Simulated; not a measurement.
# As2Pt (Sperrylite): what the settings do to the optical spectrum

Aim: to see which settings the spectrum of As2Pt (Sperrylite) depends on, and what each costs.

Main program and level: unnamed code; DFT, PBE, plane-wave PAW, default files, scalar-relativistic, independent-particle optical response without local fields.

## (1) The structure

Symmetry: Pa-3, No. 205, cubic system. The conventional cell has a = 5.966 Å, b = 5.966 Å, c = 5.966 Å, α = 90.00°, β = 90.00°, γ = 90.00°. Nearest to Pt lie 6 As at 2.49 Å. As has 1 As at 2.42 Å and 3 Pt at 2.49 Å nearest. Farther neighbours are not listed.

## (2) Spectrum

With the density converged, the vertical transitions are summed over the zone.

Input file input.yaml:

```yaml
crystal:
  lattice:
    - [5.9665, 0.0, 0.0]
    - [0.0, 5.9665, 0.0]
    - [0.0, 0.0, 5.9665]
  atoms:
    - { symbol: Pt, position: [0.0, 0.5, 0.5] }
    - { symbol: Pt, position: [0.5, 0.5, 0.0] }
    - { symbol: Pt, position: [0.5, 0.0, 0.5] }
    - { symbol: Pt, position: [0.0, 0.0, 0.0] }
    - { symbol: As, position: [0.383, 0.117, 0.883] }
    - { symbol: As, position: [0.117, 0.883, 0.383] }
    - { symbol: As, position: [0.883, 0.383, 0.117] }
    - { symbol: As, position: [0.617, 0.617, 0.617] }
    - { symbol: As, position: [0.617, 0.883, 0.117] }
    - { symbol: As, position: [0.883, 0.117, 0.617] }
    - { symbol: As, position: [0.117, 0.617, 0.883] }
    - { symbol: As, position: [0.383, 0.383, 0.383] }
kpoints:
  mp_grid: { grid: [4, 4, 4] }
scf:
  occupations: { method: gaussian, width: 0.02 }
hamiltonian:
  xc: pbe
  pseudopotentials: { kind: paw }
output:
  optics:
    e_range: [0, 14]
    de: 0.05
    sigma: 0.1
    nscf_kmesh: { grid: [4, 4, 4] }
    bands: { spectra_wanted_up_to: 14 }
```

Started as:

```console
$ dft run input.yaml --threads 4 --pin off --max-ram 8192MiB --backend cpu --events-out ev --progress --plain --runs-dir out
```

Numbers of over 12 decimals in the logs are rounded to 6 here.

The program printed:

```text
[...]
Crystal: 12 atoms, lattice volume = 212.402 Å³
Basis set: ecut = 420 eV, 4139 PW (Γ)
Bands: 116, of which v1, the nominal top of the filled ones, is band 96 counted from 1 (95 counted from 0)
[...]
Space group: Pa-3 (ITA 205), of the structure as read, at distance tolerance 6.0e-5 Å
k-points: 11 of 64
[...]
preconditioner: auto → Resta (q_TF=auto, 2.683 Å⁻¹)  ε∞=6.4  [insulator: Δε(μ)=0.569 eV  Ē_g=9.840 eV  σ=0.020 eV  W_gap=1.00  n_scr=80 (ndim 8)  ℏωp=22.8 eV  f_vac=0.000  D(μ)=0.00/eV (n_scr^D=0)  ε∞_Penn≈6.4]
[...]
SCF 1 converged in 10 iterations: F = -88947.172863 eV  dr2 = 5.41e-13
[...]
SCF converged after 10 iterations
Free energy (F): -88947.172863 eV
[...]
Fermi energy:    15.378821 eV
[...]
(head of the table of spectra)
# eps_inf(xx yy zz) = 26.116985 26.116985 26.116985
# eps_inf_bands = all
# eps_inf_summed_bands(xx yy zz) = 25.968715 25.968715 25.968715
# eps_inf_completed(xx yy zz) = 26.116985 26.116985 26.116985
# k_sum = mesh_cells
# eps2_relative_error = 0.0015
# eps_inf_relative_error = 0.0038
# f_sum_n_eff(xx yy zz) = 84.882667 84.882667 84.882667 of n_electrons = 192.000000
# f_sum_n_eff_momentum_only(xx yy zz) = 68.110043 68.110043 68.110043
# n_bands = 174
# n_bands_set_by = photon_energy
# valid_up_to_ev = 22.841963
# evaluated_top_ev = 124.100000
# all_electron_strengths = true
# band_completion = completed
# lanczos_steps = 7
# wanted_up_to_ev = 14.000000
# change_inside_cells = 0.0007 (estimated)
```

Run time: 2.6 min. Hardware: 4 threads of Intel Xeon Platinum 8488C (Sapphire Rapids), shared host; peak memory 2.1 GiB; 6.6 min of CPU time.

Numbers from this step:

| Item | Value |
| --- | --- |
| electronic dielectric constant ε∞, mean over x, y and z (by symmetry where fewer were run) | 26.12 |
| absorption onset, first axis (α over 10⁴ cm⁻¹, or the direct gap if that lies higher) | 1.047 eV |
| main peak of Im epsilon, first axis | 3.097 eV |
| photocurrent from vertical transitions in a film 500 nm thick on a perfect mirror (two passes), AM1.5G, no front reflection, all carriers collected | 45.75 mA/cm² |
| least direct gap on the mesh | 1.047 eV |
| bands summed | 174 |
| spectra valid up to | 22.84 eV |
| program's estimate of the k-sum error in Im epsilon | 0.15 % |
| electrons in the f-sum | 84.88 |

Table of Im ε, any direction by photon energy; read off at these points:

```csv
photon energy (eV),"Im ε, any direction"
0.50,0
1.00,1.92
1.50,15.1
2.00,25.6
2.50,27.6
3.00,29.6
3.10,30.6
3.50,23.6
4.00,13.5
4.50,13.4
5.00,12.4
5.50,7.84
6.00,9.38
6.50,7.61
7.00,7.31
7.50,5.93
8.00,5.43
8.50,4.05
9.00,4.13
9.50,3.37
10.00,3.01
10.50,2.41
11.00,2.41
11.50,2.52
12.00,2.51
12.50,2.12
13.00,2.00
13.50,1.84
14.00,1.57
```

The Im ε, any direction has its highest peak at 3.1 eV. 

## (3) Functional LDA

The cell stays as it is, so only the potential changes with the functional.

This step: DFT, LDA, plane-wave PAW, default files, scalar-relativistic, independent-particle optical response without local fields.

input.yaml, as its differences from that of step 2:

```diff
@@ -23,3 +23,3 @@
 hamiltonian:
-  xc: pbe
+  xc: lda
   pseudopotentials: { kind: paw }
```

The program printed:

```text
[...]
Crystal: 12 atoms, lattice volume = 212.402 Å³
Basis set: ecut = 420 eV, 4139 PW (Γ)
Bands: 116, of which v1, the nominal top of the filled ones, is band 96 counted from 1 (95 counted from 0)
[...]
k-points: 11 of 64
[...]
SCF 1 converged in 9 iterations: F = -87176.127839 eV  dr2 = 6.83e-12
[...]
SCF converged after 9 iterations
Free energy (F): -87176.127839 eV
[...]
Fermi energy:    15.000546 eV
[...]
(head of the table of spectra)
# eps_inf(xx yy zz) = 27.221181 27.221181 27.221181
# eps_inf_bands = all
# eps_inf_summed_bands(xx yy zz) = 27.071899 27.071899 27.071899
# eps_inf_completed(xx yy zz) = 27.221181 27.221181 27.221181
# k_sum = mesh_cells
# eps2_relative_error = 0.0016
# eps_inf_relative_error = 0.0038
# f_sum_n_eff(xx yy zz) = 84.839798 84.839798 84.839798 of n_electrons = 192.000000
# f_sum_n_eff_momentum_only(xx yy zz) = 68.148316 68.148316 68.148316
# n_bands = 174
# n_bands_set_by = photon_energy
# valid_up_to_ev = 22.849179
# evaluated_top_ev = 124.250000
# all_electron_strengths = true
# band_completion = completed
# lanczos_steps = 7
# wanted_up_to_ev = 14.000000
# change_inside_cells = 0.0007 (estimated)
```

Run time: 2.3 min. Hardware: 4 threads; peak memory 2.1 GiB; 6.1 min of CPU time.

Numbers from this step:

| Quantity | Value |
| --- | --- |
| electronic dielectric constant ε∞, mean over x, y and z (by symmetry where fewer were run) | 27.22 |
| absorption onset, first axis (α over 10⁴ cm⁻¹, or the direct gap if that lies higher) | 0.9895 eV |
| main peak of Im epsilon, first axis | 3.039 eV |
| photocurrent from vertical transitions in a film 500 nm thick on a perfect mirror (two passes), AM1.5G, no front reflection, all carriers collected | 48.78 mA/cm² |
| least direct gap on the mesh | 0.9895 eV |
| spectra valid up to | 22.85 eV |
| program's estimate of the k-sum error in Im epsilon | 0.16 % |
| electrons in the f-sum | 84.84 |

The runs together. Im ε against photon energy; read off at these points:

```csv
photon energy (eV),base run,functional LDA
0.50,0,0
1.00,1.92,4.65
1.50,15.1,16.7
2.00,25.6,26.4
2.50,27.6,27.7
3.00,29.6,31.1
3.10,30.6,30.9
3.50,23.6,23.5
4.00,13.5,13.3
4.50,13.4,14.1
5.00,12.4,12.0
5.50,7.84,8.07
6.00,9.38,9.32
6.50,7.61,7.60
7.00,7.31,7.08
7.50,5.93,5.95
8.00,5.43,5.29
8.50,4.05,4.00
9.00,4.13,4.01
9.50,3.37,3.39
10.00,3.01,2.93
10.50,2.41,2.37
11.00,2.41,2.41
11.50,2.52,2.54
12.00,2.51,2.52
12.50,2.12,2.12
13.00,2.00,2.00
13.50,1.84,1.83
14.00,1.57,1.56
```

ε∞ goes from 26.1 to 27.2, the least direct gap goes from 1.05 to 0.989 eV, the onset goes from 1.05 to 0.989 eV and the main peak goes from 3.10 to 3.04 eV, at about the same cost.

## (4) What came out

```json
{"electronic dielectric constant ε∞, mean over x, y and z (by symmetry where fewer were run) (independent particles)": "26.1", "absorption onset, first axis (α over 10⁴ cm⁻¹, or the direct gap if that lies higher)": "1.05 eV", "main peak of Im epsilon, first axis": "3.10 eV", "photocurrent from vertical transitions in a film 500 nm thick on a perfect mirror (two passes), AM1.5G, no front reflection, all carriers collected": "45.8 mA/cm²"}
```

ε∞ moves in “functional LDA” (+4 %). Lines 0.1 eV wide carry a tail of absorption under the direct gap, past the threshold already at 0.97 eV. Excitons and phonon-assisted transitions are missing, and so are local fields; PBE gaps are as a rule too small, which pulls the onset down and ε∞ up. In the base run ε includes the program's bounded estimate of what the bands above those summed add. Spin-orbit coupling is left out although heavy atoms are present.

[Logs are printed without paths, hosts, clocks, repeated set-up lines and the standing remarks that a program may print on its own settings, such as how far it seeks lower states.]

[Hosts, paths, dates, database ids (printed as entryN), source tags and the programs' standing remarks are cut or masked in the printed files.]
